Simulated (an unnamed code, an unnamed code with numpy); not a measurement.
# Ac2O3: band edges against volume, part 3 of 3

Aim: follow the gap, extrema and masses of Ac2O3 with volume.

unnamed code; DFT PBEsol, scalar-relativistic, plane waves, PAW.

So far, gap (eV): step 3 (curvature at the band edges) 3.42; step 6 (V/V0 1.05) 3.2; step 9 (V/V0 1.025) 3.31.

The database entry behind the starting cell is an old determination (1949), so it need not match the best structure at ambient conditions.

## (10) Another volume, V/V0 0.975

The next volume of the series.

The cell differs from the one that the last finished run ended in (a 4.098 → 4.046 Å, b 4.098 → 4.046 Å, c 6.402 → 6.247 Å).

The input, input.yaml:

```yaml
crystal:
  lattice:
    - [4.0457128665, 0.0, 0.0]
    - [-2.0228564333, 3.5036901188, 0.0]
    - [0.0, 0.0, 6.2470563204]
  atoms:
    - { symbol: Ac, position: [0.3333333333, 0.6666666667, 0.2459560905] }
    - { symbol: Ac, position: [0.6666666667, 0.3333333333, 0.7540439095] }
    - { symbol: O, position: [0.0, 0.0, 0.0] }
    - { symbol: O, position: [0.3333333333, 0.6666666667, 0.6436315944] }
    - { symbol: O, position: [0.6666666667, 0.3333333333, 0.3563684056] }
kpoints:
  mp_grid: { grid: [6, 6, 4] }
hamiltonian:
  xc: pbesol
scf:
  occupations: { method: gaussian, width: 0.02 }
output:
  forces: true
  stress: true
  eigenvalues: true
relax:
  adjacent_minimum: "off"
  f_tol: 0.001
  max_steps: 60
  cell: { stress_tol: 0.02, fix: [volume] }
```

Started as:

```sh
> dft run input.yaml --threads 4 --pin off --max-ram 9216MiB --backend cpu --events-out ev --progress --plain --runs-dir out
```

Numbers of over 12 decimals in the logs are rounded to 6 here.

What it wrote:

```text
[...]
Crystal: 5 atoms, lattice volume = 88.552 Å³
Basis set: ecut = 590 eV, 2869 PW (Γ), exchange–correlation on 72×72×120 points (8 copies of the dense FFT grid, shifted against one another)
Bands: 36, of which v1, the nominal top of the filled ones, is band 30 counted from 1 (29 counted from 0)
Symmetry: 12 space group operations
[...]
k-points: 24 of 144
[...]
cell:  # Å, volume = 88.5515 Å³
    - [4.060598, 2.8973545140786863e-11, 0]
    - [-2.030299, 3.516581, 0]
    - [0, 0, 6.201341]
  atoms:
    - { symbol: Ac, position: [0.333333, 0.666667, 0.243772] }
    - { symbol: Ac, position: [0.666667, 0.333333, 0.756228] }
    - { symbol: O, position: [0, 0, 0] }
    - { symbol: O, position: [0.333333, 0.666667, 0.644975] }
    - { symbol: O, position: [0.666667, 0.333333, 0.355025] }
[key lines of the parts left out:]
SCF converged after 5 iterations
Free energy (F): -33408.468909 eV
Fermi energy:    14.004633 eV
P = ⅓ Tr σ = 0.5780 GPa (5.780 kbar)
```

Wall time 19 s (4 threads of Arm Neoverse V1, shared host); peak memory 0.64 GiB; 70 s of CPU time.

Step by step:

```csv
step,energy less that of the first step (eV),largest force component (eV/Å),pressure (GPa),volume (Å³)
1,0.0000,0.2134,1.18,88.55
2,0.0386,0.9280,-0.80,88.55
3,-0.0038,0.0278,0.59,88.55
4,-0.0039,0.0301,0.60,88.55
5,-0.0039,0.0012,0.58,88.55
6,-0.0039,0.0002,0.58,88.55
7*,-0.0039,0.0002,0.58,88.55
```

Relaxation steps marked * repeat the geometry before them on a plane-wave basis chosen anew for their cell, so energy and pressure can jump there. Relaxation step 2 was tried and not accepted.

Forces are held to the 12 operations that the run works with; a distortion that breaks them can't arise in this run.

```csv
"conventional cell, symmetrised",before,after,change
a (Å),4.046,4.061,+0.4 %
b (Å),4.046,4.061,+0.4 %
c (Å),6.247,6.201,-0.7 %
volume (Å³/atom),17.71,17.71,-0.0 %
```

The atoms that moved most (Å, as changes of fractional coordinates times the final cell):

```csv
atom,dx,dy,dz,length
Ac2,0.000,0.000,0.014,0.014
Ac1,0.000,0.000,-0.014,0.014
O4,0.000,0.000,0.008,0.008
O5,0.000,0.000,-0.008,0.008
```

The relaxation ends with a largest force component of 2.2e-4 eV/Å.

## (11) Band mesh and path, V/V0 0.975

The input, input.yaml:

```yaml
crystal:
  lattice:
    - [4.0605976551, 0.0, 0.0]
    - [-2.0302988276, 3.5165807238, 0.0]
    - [0.0, 0.0, 6.2013410378]
  atoms:
    - { symbol: Ac, position: [0.3333333333, 0.6666666667, 0.243772104] }
    - { symbol: Ac, position: [0.6666666667, 0.3333333333, 0.756227896] }
    - { symbol: O, position: [0.0, 0.0, 0.0] }
    - { symbol: O, position: [0.3333333333, 0.6666666667, 0.6449750872] }
    - { symbol: O, position: [0.6666666667, 0.3333333333, 0.3550249128] }
kpoints:
  mp_grid: { grid: [6, 6, 4] }
  band_path:
    path:
      - [[0.0, 0.0, 0.0], [0.5, 0.0, 0.0], [0.33333333, 0.33333333, 0.0], [0.0, 0.0, 0.0], [0.0, 0.0, 0.5], [0.5, 0.0, 0.5], [0.33333333, 0.33333333, 0.5], [0.0, 0.0, 0.5]]
      - [[0.5, 0.0, 0.5], [0.5, 0.0, 0.0]]
      - [[0.33333333, 0.33333333, 0.5], [0.33333333, 0.33333333, 0.0]]
    npoints: 8
hamiltonian:
  xc: pbesol
scf:
  occupations: { method: gaussian, width: 0.01 }
  n_extra_bands: 11
output:
  eigenvalues: true
  boltztrap: { nscf_kmesh: [12, 12, 6] }
checkpoint:
  read: start.run
  write: ck
  compress: false
  write_wavefunctions: false
  write_every: 100000
```

What it wrote:

```text
[...]
Crystal: 5 atoms, lattice volume = 88.552 Å³
Basis set: ecut = 590 eV, 2857 PW (Γ)
Bands: 41, of which v1, the nominal top of the filled ones, is band 30 counted from 1 (29 counted from 0)
Symmetry: 12 space group operations
[...]
k-points: 24 of 144
[...]
--- Band table (eV; the first three rows and the last of 24) ---
  k-point 0: bands = [... 26 lower, 10.3238, 11.6849, 11.6849, 11.9165, 15.7872, 17.1827, 17.1827, 17.6933, ... 7 higher]
  k-point 1: bands = [... 26 lower, 10.7209, 11.5236, 11.7599, 11.7599, 16.3864, 17.3524, 17.3524, 17.8933, ... 7 higher]
  k-point 2: bands = [... 26 lower, 10.8380, 11.1484, 11.8418, 11.8418, 17.2107, 17.5528, 17.5528, 17.9441, ... 7 higher]
  k-point 23: bands = [... 26 lower, 11.8700, 11.9534, 11.9534, 12.0065, 16.6027, 17.6081, 18.1747, 18.1747, ... 7 higher]
[key lines of the parts left out:]
SCF converged after 2 iterations
Free energy (F): -33408.468919 eV
Fermi energy:    14.004626 eV
```

Run time: 12 s. Hardware: 4 threads; peak memory 0.68 GiB.

## (12) Curvature at the band edges, V/V0 0.975

input.yaml, the sections that differ from step 11:

```yaml
kpoints:
  mp_grid: { grid: [6, 6, 4] }
output:
  eigenvalues: true
  eigenstates:
    kpoints:
      - [0.0, 0.0, 0.0]
      - [0.005170114, -0.002585057, 0.0]
      - [0.0, 0.00447745, 0.0]
      - [0.0, 0.0, 0.007895793]
      - [0.003655822, 0.001338124, 0.0]
      - [0.003655822, -0.004993946, 0.0]
      - [0.003655822, -0.001827911, 0.005583169]
      - [0.003655822, -0.001827911, -0.005583169]
      [... 257 more points cut here ...]
# crystal, hamiltonian, scf, checkpoint: as in step 11
```

What it wrote:

```text
[...]
Crystal: 5 atoms, lattice volume = 88.552 Å³
Basis set: ecut = 590 eV, 2857 PW (Γ)
Bands: 41, of which v1, the nominal top of the filled ones, is band 30 counted from 1 (29 counted from 0)
Symmetry: 12 space group operations
[...]
k-points: 24 of 144
[...]
--- Band table (eV; the first three rows and the last of 24) ---
  k-point 0: bands = [... 26 lower, 10.3238, 11.6849, 11.6849, 11.9165, 15.7872, 17.1827, 17.1827, 17.6933, ... 7 higher]
  k-point 1: bands = [... 26 lower, 10.7209, 11.5236, 11.7599, 11.7599, 16.3864, 17.3524, 17.3524, 17.8933, ... 7 higher]
  k-point 2: bands = [... 26 lower, 10.8380, 11.1484, 11.8418, 11.8418, 17.2107, 17.5528, 17.5528, 17.9441, ... 7 higher]
  k-point 23: bands = [... 26 lower, 11.8700, 11.9534, 11.9534, 12.0065, 16.6027, 17.6081, 18.1747, 18.1747, ... 7 higher]
[key lines of the parts left out:]
SCF converged after 2 iterations
Free energy (F): -33408.468919 eV
Fermi energy:    14.004626 eV
```

Run time: 22 s. Hardware: 4 threads; peak memory 1.1 GiB; 85 s of CPU time.

At V/V0 = 0.975 the gap is 3.54 eV, from k = (0.26, 0.26, -0.5) to Γ, against 3.31 eV (k = (0.25, 0.25, -0.5) to Γ) at 1.025.

## (13) Another volume, V/V0 0.95

The next volume of the series.

The cell differs from the one that the last finished run ended in (a 4.061 → 4.011 Å, b 4.061 → 4.011 Å; other edges change by under 0.2 %).

The input, input.yaml:

```yaml
crystal:
  lattice:
    - [4.0108342959, 0.0, 0.0]
    - [-2.0054171479, 3.4734843906, 0.0]
    - [0.0, 0.0, 6.1931997067]
  atoms:
    - { symbol: Ac, position: [0.3333333333, 0.6666666667, 0.2459560905] }
    - { symbol: Ac, position: [0.6666666667, 0.3333333333, 0.7540439095] }
    - { symbol: O, position: [0.0, 0.0, 0.0] }
    - { symbol: O, position: [0.3333333333, 0.6666666667, 0.6436315944] }
    - { symbol: O, position: [0.6666666667, 0.3333333333, 0.3563684056] }
kpoints:
  mp_grid: { grid: [6, 6, 4] }
hamiltonian:
  xc: pbesol
scf:
  occupations: { method: gaussian, width: 0.02 }
output:
  forces: true
  stress: true
  eigenvalues: true
relax:
  adjacent_minimum: "off"
  f_tol: 0.001
  max_steps: 60
  cell: { stress_tol: 0.02, fix: [volume] }
```

What it wrote:

```text
[...]
Crystal: 5 atoms, lattice volume = 86.281 Å³
Basis set: ecut = 590 eV, 2803 PW (Γ), exchange–correlation on 72×72×120 points (8 copies of the dense FFT grid, shifted against one another)
Bands: 36, of which v1, the nominal top of the filled ones, is band 30 counted from 1 (29 counted from 0)
Symmetry: 12 space group operations
[...]
k-points: 24 of 144
[...]
- [4.044209, -2.910773726020266e-11, -1.0608389532046041e-18]
    - [-2.022105, 3.502388, 0]
    - [-1.6380600666061583e-18, -9.457344203765913e-19, 6.091403]
  atoms:
    - { symbol: Ac, position: [0.333333, 0.666667, 0.241353] }
    - { symbol: Ac, position: [0.666667, 0.333333, 0.758647] }
    - { symbol: O, position: [0, 0, -1.2604559858534156e-19] }
    - { symbol: O, position: [0.333333, 0.666667, 0.646706] }
    - { symbol: O, position: [0.666667, 0.333333, 0.353294] }
[key lines of the parts left out:]
SCF converged after 6 iterations
Free energy (F): -33408.441020 eV
Fermi energy:    14.497839 eV
P = ⅓ Tr σ = 3.4131 GPa (34.131 kbar)
```

Run time: 23 s. Hardware: 4 threads; peak memory 0.62 GiB.

Step by step:

```csv
step,energy less that of the first step (eV),largest force component (eV/Å),pressure (GPa),volume (Å³)
1,0.0000,0.4488,4.80,86.28
2,0.1294,1.7403,0.89,86.28
3,-0.0172,0.0884,3.41,86.28
4,-0.0177,0.0249,3.44,86.28
5,-0.0179,0.0036,3.42,86.28
6,-0.0179,0.0058,3.41,86.28
7,-0.0179,0.0002,3.41,86.28
8*,-0.0179,0.0003,3.41,86.28
```

Relaxation steps marked * repeat the geometry before them on a plane-wave basis chosen anew for their cell, so energy and pressure can jump there. Relaxation step 2 was tried and not accepted.

The run keeps the 12 symmetry operations that it works with, so distortions that break them were not tested.

```csv
"conventional cell, symmetrised",before,after,change
a (Å),4.011,4.044,+0.8 %
b (Å),4.011,4.044,+0.8 %
c (Å),6.193,6.091,-1.6 %
volume (Å³/atom),17.26,17.26,+0.0 %
```

The atoms that moved most (Å, as changes of fractional coordinates times the final cell):

```csv
atom,dx,dy,dz,length
Ac2,0.000,0.000,0.028,0.028
Ac1,0.000,0.000,-0.028,0.028
O4,0.000,0.000,0.019,0.019
O5,0.000,0.000,-0.019,0.019
```

The relaxation ends with a largest force component of 2.5e-4 eV/Å.

## (14) Band mesh and path, V/V0 0.95

The input, input.yaml:

```yaml
crystal:
  lattice:
    - [4.0442091052, 0.0, 0.0]
    - [-2.0221045526, 3.5023878234, 0.0]
    - [0.0, 0.0, 6.0914028056]
  atoms:
    - { symbol: Ac, position: [0.3333333333, 0.6666666667, 0.2413531285] }
    - { symbol: Ac, position: [0.6666666667, 0.3333333333, 0.7586468715] }
    - { symbol: O, position: [0.0, 0.0, 0.0] }
    - { symbol: O, position: [0.3333333333, 0.6666666667, 0.6467060893] }
    - { symbol: O, position: [0.6666666667, 0.3333333333, 0.3532939107] }
kpoints:
  mp_grid: { grid: [6, 6, 4] }
  band_path:
    path:
      - [[0.0, 0.0, 0.0], [0.5, 0.0, 0.0], [0.33333333, 0.33333333, 0.0], [0.0, 0.0, 0.0], [0.0, 0.0, 0.5], [0.5, 0.0, 0.5], [0.33333333, 0.33333333, 0.5], [0.0, 0.0, 0.5]]
      - [[0.5, 0.0, 0.5], [0.5, 0.0, 0.0]]
      - [[0.33333333, 0.33333333, 0.5], [0.33333333, 0.33333333, 0.0]]
    npoints: 8
hamiltonian:
  xc: pbesol
scf:
  occupations: { method: gaussian, width: 0.01 }
  n_extra_bands: 11
output:
  eigenvalues: true
  boltztrap: { nscf_kmesh: [12, 12, 6] }
checkpoint:
  read: start.run
  write: ck
  compress: false
  write_wavefunctions: false
  write_every: 100000
```

What it wrote:

```text
[...]
Crystal: 5 atoms, lattice volume = 86.281 Å³
Basis set: ecut = 590 eV, 2773 PW (Γ)
Bands: 41, of which v1, the nominal top of the filled ones, is band 30 counted from 1 (29 counted from 0)
Symmetry: 12 space group operations
[...]
k-points: 24 of 144
[...]
--- Band table (eV; the first three rows and the last of 24) ---
  k-point 0: bands = [... 26 lower, 10.7617, 12.0723, 12.0723, 12.3023, 16.3418, 17.5259, 17.5259, 18.3004, ... 7 higher]
  k-point 1: bands = [... 26 lower, 11.1384, 11.8952, 12.1603, 12.1603, 16.9373, 17.7019, 17.7019, 18.5157, ... 7 higher]
  k-point 2: bands = [... 26 lower, 11.2093, 11.5279, 12.2568, 12.2568, 17.7320, 17.9077, 17.9077, 18.5676, ... 7 higher]
  k-point 23: bands = [... 26 lower, 12.3005, 12.3762, 12.3762, 12.4274, 17.0690, 18.0277, 18.7044, 18.7044, ... 7 higher]
[key lines of the parts left out:]
SCF converged after 2 iterations
Free energy (F): -33408.441028 eV
Fermi energy:    14.497838 eV
```

Run time: 12 s. Hardware: 4 threads; peak memory 0.66 GiB.

## (15) Curvature at the band edges, V/V0 0.95

input.yaml, the sections that differ from step 14:

```yaml
kpoints:
  mp_grid: { grid: [6, 6, 4] }
output:
  eigenvalues: true
  eigenstates:
    kpoints:
      - [0.0, 0.0, 0.0]
      - [0.005149247, -0.002574623, 0.0]
      - [0.0, 0.004459379, 0.0]
      - [0.0, 0.0, 0.007755815]
      - [0.003641067, 0.001332723, 0.0]
      - [0.003641067, -0.004973791, 0.0]
      - [0.003641067, -0.001820534, 0.005484189]
      - [0.003641067, -0.001820534, -0.005484189]
      [... 257 more points cut here ...]
# crystal, hamiltonian, scf, checkpoint: as in step 14
```

What it wrote:

```text
[...]
Crystal: 5 atoms, lattice volume = 86.281 Å³
Basis set: ecut = 590 eV, 2773 PW (Γ)
Bands: 41, of which v1, the nominal top of the filled ones, is band 30 counted from 1 (29 counted from 0)
Symmetry: 12 space group operations
[...]
k-points: 24 of 144
[...]
--- Band table (eV; the first three rows and the last of 24) ---
  k-point 0: bands = [... 26 lower, 10.7617, 12.0723, 12.0723, 12.3023, 16.3418, 17.5259, 17.5259, 18.3004, ... 7 higher]
  k-point 1: bands = [... 26 lower, 11.1384, 11.8952, 12.1603, 12.1603, 16.9373, 17.7019, 17.7019, 18.5157, ... 7 higher]
  k-point 2: bands = [... 26 lower, 11.2093, 11.5279, 12.2568, 12.2568, 17.7320, 17.9077, 17.9077, 18.5676, ... 7 higher]
  k-point 23: bands = [... 26 lower, 12.3005, 12.3762, 12.3762, 12.4274, 17.0690, 18.0277, 18.7044, 18.7044, ... 7 higher]
[key lines of the parts left out:]
SCF converged after 2 iterations
Free energy (F): -33408.441028 eV
Fermi energy:    14.497838 eV
```

Elapsed: 21 s, on 4 threads; peak memory 1 GiB.

At V/V0 = 0.95 the gap is 3.67 eV, from k = (0.26, 0.26, -0.5) to Γ, against 3.54 eV (k = (0.26, 0.26, -0.5) to Γ) at 0.975.

## (16) The series

This step: DFT PBEsol, scalar-relativistic, plane waves, PAW (unnamed code with numpy post-processing).

Series, by row:

```csv
V/V0,pressure (GPa),gap (eV),VBM,CBM,electron conductivity mass (m_e),hole conductivity mass (m_e)
1.05,-6.2,3.2,general,Γ,0.298,1.51
1.025,-4.2,3.311,general,Γ,0.3,1.42
1,-1.98,3.425,general,Γ,0.303,1.36
0.975,0.58,3.542,general,Γ,0.306,1.31
0.95,3.41,3.665,general,Γ,0.31,1.26
```

Gap against pressure:

```csv
pressure (GPa),gap (eV)
-6.20,3.2
-4.20,3.31
-1.98,3.42
0.58,3.54
3.41,3.67
```

## (17) Summary of results

| Item | Value |
| --- | --- |
| V/V0, first and last | 1.05 and 0.95 |
| pressure (GPa), first and last | -6.2 and 3.41 |
| gap (eV), first and last | 3.2 and 3.665 |
| electron conductivity mass (m_e), first and last | 0.298 and 0.31 |
| hole conductivity mass (m_e), first and last | 1.51 and 1.26 |

In words: A parabola through the 4 points from -4.2 to 3.4 GPa with the conduction minimum at Γ gives a gap of 3.52 eV and a slope of 46 meV/GPa at zero pressure. The gap opens with pressure over the whole range. A real crystal may change phase within this range. Semilocal functionals usually give gaps that are too small, and light masses that are too light along with them. Spin–orbit coupling is left out, which can shift and split bands of the heavier elements.

[Launcher and loader lines and one remark on files are left out of these logs.]

[Logs are printed without paths, hosts, clocks, repeated set-up lines and the standing remarks that a program may print on its own settings, such as how far it seeks lower states.]

[Hosts, paths, dates, database ids (printed as entryN), source tags and the programs' standing remarks are cut or masked in the printed files.]
